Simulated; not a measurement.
# Li_i (8-fold void) (0) in a 104-atom cell of Li9S3N (Pm-3m), part 2 of 2

How does the lattice of Li9S3N (Pm-3m) respond to Li_i (8-fold void) at charge 0, and which states lie at the filling edge? The model is a cell of 104 host atoms with 1 Li put in.

Plane-wave PAW DFT, PBEsol; relaxation and single points of a defect supercell.

So far: Starting point; Relaxation, PBEsol.

### Step 3. Levels and charges at this geometry

Level of this step: plane-wave PAW DFT, PBEsol; single point of a neutral defect supercell on the structure relaxed with PBEsol.

Defect states can disperse in a cell of this size, so the energy is taken again at a 2×2×2 shifted mesh, on the relaxed structure. This run also reports how far each state near the gap is spread, and the spin density at the nuclei.

The sampling is now a 2×2×2 shifted mesh.

Input file q0_M1.point/input.yaml:

```yaml
crystal:
  checkpoint: "../q0_M1.relax.run"
  host: checkpoint
basis:
  ecutwfc: 420
  xc_grid: 2
hamiltonian:
  xc: pbesol
kpoints:
  mp_grid: { grid: [2, 2, 2], shift: [0.5, 0.5, 0.5] }
magnetization:
  spin_polarized: true
  initial_magnetization: 1
  spin_locking: { lock_magnetization: hard }
scf:
  occupations: { method: fermi_dirac, width: 0.01 }
  max_iter: 60
output:
  forces: true
  eigenvalues: true
  charged_corrections:
    epsilon: 4.54
    static_epsilon: 11.18
    defect_position: [0.0, 0.0, 0.25]
  eigenstates: { localisation: true }
  populations: true
  efg: {}
checkpoint:
  read: "../q0_M1.relax.run"
  write: "../q0_M1.point.run"
  compress: false
  write_wavefunctions: false
  write_every: 100000
```

Launch:

```console
> dft run input.yaml --threads 4 --pin off --max-ram 7536MiB --backend cpu --events-out ev --progress --plain --runs-dir out
```

Numbers of over 12 decimals in the logs are rounded to 6 here.

Output:

```text
[...]
crystal.checkpoint: the structure is that of <dir>, a `relax` run, at its step 5: its result, under pbesol at a charge of 0 e; 105 atoms read, 0 with a starting moment; crystal.structure_sha256 for this input is
[...]
Crystal: 105 atoms, lattice volume = 1298.402 Å³
Basis set: ecut = 420 eV, 25413 PW (Γ), exchange–correlation on 150×150×150 points (8 copies of the dense FFT grid, shifted against one another)
Bands: 307, of which v1, the nominal top of the filled ones, is band 202 counted from 1 (201 counted from 0)
Symmetry: 1 space group operations
[...]
k-points: 4 of 8 (time reversal used)
[...]
Stability of the state it starts from, as read at its close in the collinear treatment: not read negative (Ritz values of 1 − χ₀K, real part plus size of imaginary part, from 1.1 to 1.4, by its mixing steps under no symmetry); [...]
Starting moments: Σ|m| = 1 μB on 105 of 105 sites; this step starts from the density that it was given
[...]
iter 1 solved again at ethr=3.29e-7 eV; its pass at ethr=3.10e-3 eV (dr2=1.32e-3 eV) is discarded
[...]
SCF iter   7: F=-39193.400761 eV  HF=-39193.400761 eV  |F-HF|=8.15e-10  |Δ(HF+E_count)|=   1.39e-9  Δρ=1.83e-7 (↑1.83e-7 ↓1.77e-7)  dr2=2.05e-9  dr2_m=8.57e-11  M=1.000 μB ∫|m|=1.191 μB  ethr=1.08e-11  ⟨swp⟩=3.0  Hψ=4284  notcnv=0
SCF 1 converged in 7 iterations: F = -39193.400761 eV  dr2 = 2.05e-9
[...]
SCF converged after 7 iterations
[...]
Magnetization: 1.0000 μB (202.0000 up, 201.0000 down)
Absolute magnetization: 1.1909 μB (∫|ρ↑−ρ↓|, with the PAW one-centre terms)
[...]
Per-site moments (μB) at R_I (Å): [(0.00187559, 0.841112), (0.00155327, 0.838685), (0.00189462, 0.842670), [... 102 left out ...]
Free energy (F): -39193.400761 eV
[...]
Internal energy: -39193.399546 eV  (E = F + TS)
E sigma→0 (E₀):  -39193.400154 eV
Entropy (-TS):   -0.001214 eV (-0.012 meV/atom)
Fermi energy:    6.576045 (↑ 6.576077, ↓ 5.165905) eV
[...]
--- Forces (eV/Å), atoms counted from 1 ---
  atom   1  Li    -0.00978225    -0.00530534    -0.00408788
  atom   2  Li    -0.00922699    -0.00743539    -0.00866017
  [... 6 atoms left out ...]
  atom   9  Li     0.00161162     0.01228925     0.00313361
  [... 1 atom left out ...]
  atom  11  S     -0.00628964     0.01005918    -0.01027919
  [... 18 atoms left out ...]
  atom  30  Li     0.01421650     0.00789525     0.00902476
  [... 3 atoms left out ...]
  atom  34  Li    -0.00000376    -0.00916283    -0.00155778
  [... 18 atoms left out ...]
  atom  53  Li    -0.01257628    -0.00883336    -0.00716218
  [... 3 atoms left out ...]
  atom  57  Li     0.00442767     0.00924772    -0.00207737
  [... 23 atoms left out ...]
  atom  81  Li     0.00724497     0.00663375     0.01086869
  [... 2 atoms left out ...]
  atom  84  Li    -0.00124661    -0.01340320    -0.00706042
  [... 20 atoms left out ...]
  atom 105  Li    -0.00143220     0.00266314    -0.00377623
  max |Σ_I F_I| component: 3.67e-6 eV/Å
--- PAW observables at the nuclei: V_zz in 10²¹ V/m², potentials from the cell's mean, atoms counted from 1 ---
  [... 2 lines on atoms farther from the defect left out ...]
  atom   2  Li V_zz =    -0.282086   η = 0.0930   by run symmetry: allowed
            electrostatic potential = -166.085907 V   contact ρ = 93.147707 e/Å³   contact ρ_s (e/Å³): all electrons +0.000513, valence +0.000632
  [... 12 lines on atoms farther from the defect left out ...]
  atom   9  Li V_zz =    -0.284816   η = 0.0911   by run symmetry: allowed
[...]
atom  11  S  V_zz =    -1.234689   η = 0.5023   by run symmetry: allowed
[...]
atom  30  Li V_zz =    -0.287297   η = 0.1094   by run symmetry: allowed
[...]
atom  34  Li V_zz =    -0.285370   η = 0.1010   by run symmetry: allowed
[...]
atom  53  Li V_zz =    -0.286576   η = 0.1102   by run symmetry: allowed
[...]
atom  57  Li V_zz =    -0.284094   η = 0.0967   by run symmetry: allowed
[...]
atom  81  Li V_zz =    -0.282059   η = 0.0942   by run symmetry: allowed
[...]
atom  84  Li V_zz =    -0.284044   η = 0.0865   by run symmetry: allowed
[...]
atom 105  Li V_zz =    +0.005324   η = 0.7439   by run symmetry: allowed
[...]
--- Band table (eV; the first three rows and the last of 8) ---
[...]
[... further k-points left out ...]
--- Löwdin populations: 105 sites ---
  site symbol       q [e]    m [muB]
     0     Li      2.3628     0.0041
     1     Li      2.3698     0.0065
  [... 6 atoms left out ...]
     8     Li      2.3697     0.0065
  [... 1 atom left out ...]
    10      S      7.0722    -0.0008
  [... 18 atoms left out ...]
    29     Li      2.3694     0.0064
  [... 3 atoms left out ...]
    33     Li      2.3696     0.0065
  [... 18 atoms left out ...]
    52     Li      2.3695     0.0064
  [... 3 atoms left out ...]
    56     Li      2.3696     0.0064
  [... 23 atoms left out ...]
    80     Li      2.3698     0.0065
  [... 2 atoms left out ...]
    83     Li      2.3696     0.0065
  [... 20 atoms left out ...]
   104     Li      2.4391     0.0673
  spilling = 0.017543 (of n_electrons = 403.000000)
```

It took 7.3 min on 4 threads of Arm Neoverse V1, shared host; peak memory 5 GiB.

Under PBEsol at a 2×2×2 shifted mesh the largest force component on this structure is 0.01 eV/Å.

States next to the filling edge at the first k-point, on the run's own zero (eigenstates.tsv). The participation number counts the atoms that a state is spread over, of 105; bands count from 0.

| spin | band | energy (eV) | occupation | participation | largest share on | share |
| --- | --- | --- | --- | --- | --- | --- |
| down | 195 | 3.521 | 1.00 | 14.9 | N39 | 0.14 |
| down | 196 | 3.537 | 1.00 | 17.1 | N104 | 0.14 |
| down | 197 | 3.581 | 1.00 | 12.9 | N91 | 0.15 |
| down | 198 | 3.590 | 1.00 | 11.7 | N91 | 0.17 |
| down | 199 | 3.648 | 1.00 | 20.8 | N104 | 0.10 |
| down | 200 | 3.655 | 1.00 | 21.6 | N65 | 0.10 |
| down | 201 | 6.673 | 0.00 | 89.7 | Li30 | 0.02 |
| down | 202 | 6.705 | 0.00 | 89.3 | Li105 | 0.02 |
| down | 203 | 7.084 | 0.00 | 53.6 | Li59 | 0.04 |
| down | 204 | 7.506 | 0.00 | 86.9 | Li97 | 0.02 |
| down | 205 | 7.545 | 0.00 | 98.8 | Li81 | 0.01 |
| up | 196 | 3.536 | 1.00 | 17.0 | N104 | 0.14 |
| up | 197 | 3.578 | 1.00 | 12.5 | N91 | 0.16 |
| up | 198 | 3.590 | 1.00 | 12.2 | N91 | 0.16 |
| up | 199 | 3.644 | 1.00 | 21.0 | N104 | 0.11 |
| up | 200 | 3.656 | 1.00 | 21.7 | N65 | 0.10 |
| up | 201 | 6.529 | 0.99 | 89.2 | Li105 | 0.02 |
| up | 202 | 6.622 | 0.01 | 91.2 | Li30 | 0.02 |
| up | 203 | 7.051 | 0.00 | 59.1 | Li59 | 0.04 |
| up | 204 | 7.363 | 0.00 | 79.8 | Li97 | 0.02 |
| up | 205 | 7.450 | 0.00 | 96.1 | Li8 | 0.02 |
| up | 206 | 7.499 | 0.00 | 99.0 | Li61 | 0.01 |

Under PBEsol at the first k-point of a 2×2×2 shifted mesh, the highest filled state is spin up, spread over 89 of 105 atoms, and the lowest empty one, 0.09 eV above it, is spin up, spread over 91 of 105 atoms.

Löwdin populations of the atoms near the centre, and their excess over far atoms of the same element, which can also hold differences between inequivalent host sites (the log counts sites from 0):

| atom | distance from the centre (Å) | electrons | excess |
| --- | --- | --- | --- |
| Li105 | 0.01 | 2.439 | 0.076 |
| Li81 | 2.43 | 2.370 | 0.007 |
| Li53 | 2.43 | 2.369 | 0.007 |
| Li57 | 2.43 | 2.370 | 0.007 |
| Li9 | 2.43 | 2.370 | 0.007 |
| Li84 | 2.43 | 2.370 | 0.007 |
| Li2 | 2.43 | 2.370 | 0.007 |
| Li34 | 2.43 | 2.370 | 0.007 |

The atoms' spheres hold 0.12 of the 1 μB, none over 0.02 μB.

Isotropic hyperfine couplings from the contact spin densities (Fermi contact term with core polarisation, no dipolar part), the largest:

| atom | isotope | distance from the centre (Å) | contact spin density (e/Å³) | A (MHz) |
| --- | --- | --- | --- | --- |
| Li105 | 7Li | 0.01 | 0.0922 | 23.7 |
| S36 | 33S | 4.75 | 0.348 | 17.7 |
| S88 | 33S | 4.75 | 0.348 | 17.7 |
| S23 | 33S | 4.75 | 0.348 | 17.7 |
| S75 | 33S | 4.74 | 0.348 | 17.7 |
| S10 | 33S | 4.75 | 0.347 | 17.7 |
| S62 | 33S | 4.75 | 0.347 | 17.7 |
| S49 | 33S | 4.75 | 0.347 | 17.6 |
| S101 | 33S | 4.75 | 0.347 | 17.6 |
| S50 | 33S | 6.10 | 0.305 | 15.5 |

From the caveats of place-levels on the PBEsol run of this state at a 2×2×2 shifted mesh, each cut to its opening words:

- charge 0 (1 μB): a band-filling correction moves a carrier to the host's band edge, which changes its energy by -0.253 eV
- charge 0 (1 μB): its displacements don't fall off away from the defect: farther atoms stand 0.023 Å off the host's places

### Step 4. Summary of results

| Item | Value |
| --- | --- |
| charge | 0 |
| total moment | 1.00 μB, locked in the input |
| energy gained in the first finished relaxation of this state as set up | 1.30 eV, from the start as set up |
| largest displacement from the places given at the start | 0.16 Å |
| neighbours of Li105 | Li 2.43, Li 2.43, Li 2.43, Li 2.43, Li 2.43, Li 2.43, Li 2.43, Li 2.43 Å |
| highest filled state at the first k-point | spin up, spread over 89 of 105 atoms |
| lowest empty state at the first k-point | 0.09 eV above it, spin up, spread over 91 of 105 atoms |

**Reading.** At charge 0 the cell relaxes by 1.30 eV from its start (a figure that depends in part on that start) in its first finished relaxation; after the last one (PBEsol) atoms stand up to 0.16 Å from the places given at the start; at the first k-point the highest filled state is spread over 89 of 105 atoms and the lowest empty one lies 0.09 eV above it. place-levels (PBEsol) holds charge 0 at 1 μB, and puts (+1/0) at 2.44 eV (with band filling) and (0/−1) at 2.45 eV (with band filling) above the valence top, with a gap of 2.37 eV. The energy fell by 1.300 eV from the randomly displaced start; against the sites as typed, Li30 ends farthest off, by 0.16 Å, once the mean shift is taken out. Under PBEsol at a 2×2×2 shifted mesh, the place-levels run that reads this state adds a band-filling term of -0.25 eV, which it does where it finds carriers beyond a band edge of the host. Under PBEsol the spin or a carrier reads as spread out; as far as it is, those hyperfine couplings shrink as the cell grows and aren't those of a centre alone. Limits: PBEsol makes the gap too small and tends to spread out bound carriers.

[Logs are printed without paths, hosts, clocks, repeated set-up lines and the standing remarks that a program may print on its own settings, such as how far it seeks lower states.]

[Hosts, paths, dates, database ids (printed as entryN), source tags and the programs' standing remarks are cut or masked in the printed files.]

[A defect's name tells the site on which it was built; relaxed atoms can leave that site.]

[For some hosts the program warned that the k-mesh of the response run may be too coarse for force constants and the static dielectric constant; such warnings are not shown here.]
